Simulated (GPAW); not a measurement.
Two runs on ZnWO4 (P2/c).

```
Zn W O
1.0
     4.69860    0.00000    0.00000
     0.00000    5.72930    0.00000
    -0.05299    0.00000    4.93642
Zn W O
2 2 8
Direct
  0.50000 0.68400 0.25000
  0.50000 0.31600 0.75000
  0.00000 0.18258 0.25000
  0.00000 0.81742 0.75000
  0.21690 0.10510 0.93630
  0.78310 0.10510 0.56370
  0.78310 0.89490 0.06370
  0.21690 0.89490 0.43630
  0.25650 0.37770 0.39960
  0.74350 0.37770 0.10040
  0.74350 0.62230 0.60040
  0.25650 0.62230 0.89960
```

The cell and positions come from the Crystallography Open Database and are kept as given unless a step says otherwise. Spin-orbit coupling is left out unless a run names it.

The first (GPAW, G0W0 on LDA, PAW, 4×2×4 mesh, 140 bands, screening to 60 eV, Godby-Needs plasmon pole) moved the gap on the mesh from 2.84 eV to 4.90 eV.

What gap does the second give (GPAW, one-shot HSE06 on LDA, PAW, 4×2×4 mesh, static)?

5.03 eV, that is +0.13 eV from the first. A hybrid holds a fixed share of exchange, and no screening is computed.

The 4×2×4 mesh is coarse for this cell, which bears on the long-range parts of exchange and screening.

Wall times in the study that this comes from, which may hold more runs than are used here (GPAW, ZnWO4, 12 atoms, cutoff 600 eV), all on 4 MPI ranks of Arm Neoverse V2, shared host:

| run | level | k-mesh | bands | screening cutoff | frequencies | wall time |
| --- | --- | --- | --- | --- | --- | --- |
| SCF | LDA | 6×4×6 | – | – | – | 2.4 min |
| states at fixed density | LDA | 4×2×4 | 311 | – | – | 5.8 min |
| G0W0 | LDA | 4×2×4 | 140 | 60 eV | plasmon pole | 4.3 min |
| hybrid levels | HSE06 on LDA | 4×2×4 | – | – | – | 7.8 s |

Each time is that of one step. Some steps read the files of earlier runs, which need not all be listed here.

[Paths, hosts, dates, memory and timing lines, banners, echoed tables and standing remarks are left out of the program output.]

[Logs are printed without paths, hosts, clocks, repeated set-up lines and the standing remarks that a program may print on its own settings, such as how far it seeks lower states.]

[Runs of the session that timed out or met a known fault of the program may be left out.]

[Hosts, paths, dates, database ids (printed as entryN), source tags and the programs' standing remarks are cut or masked in the printed files.]
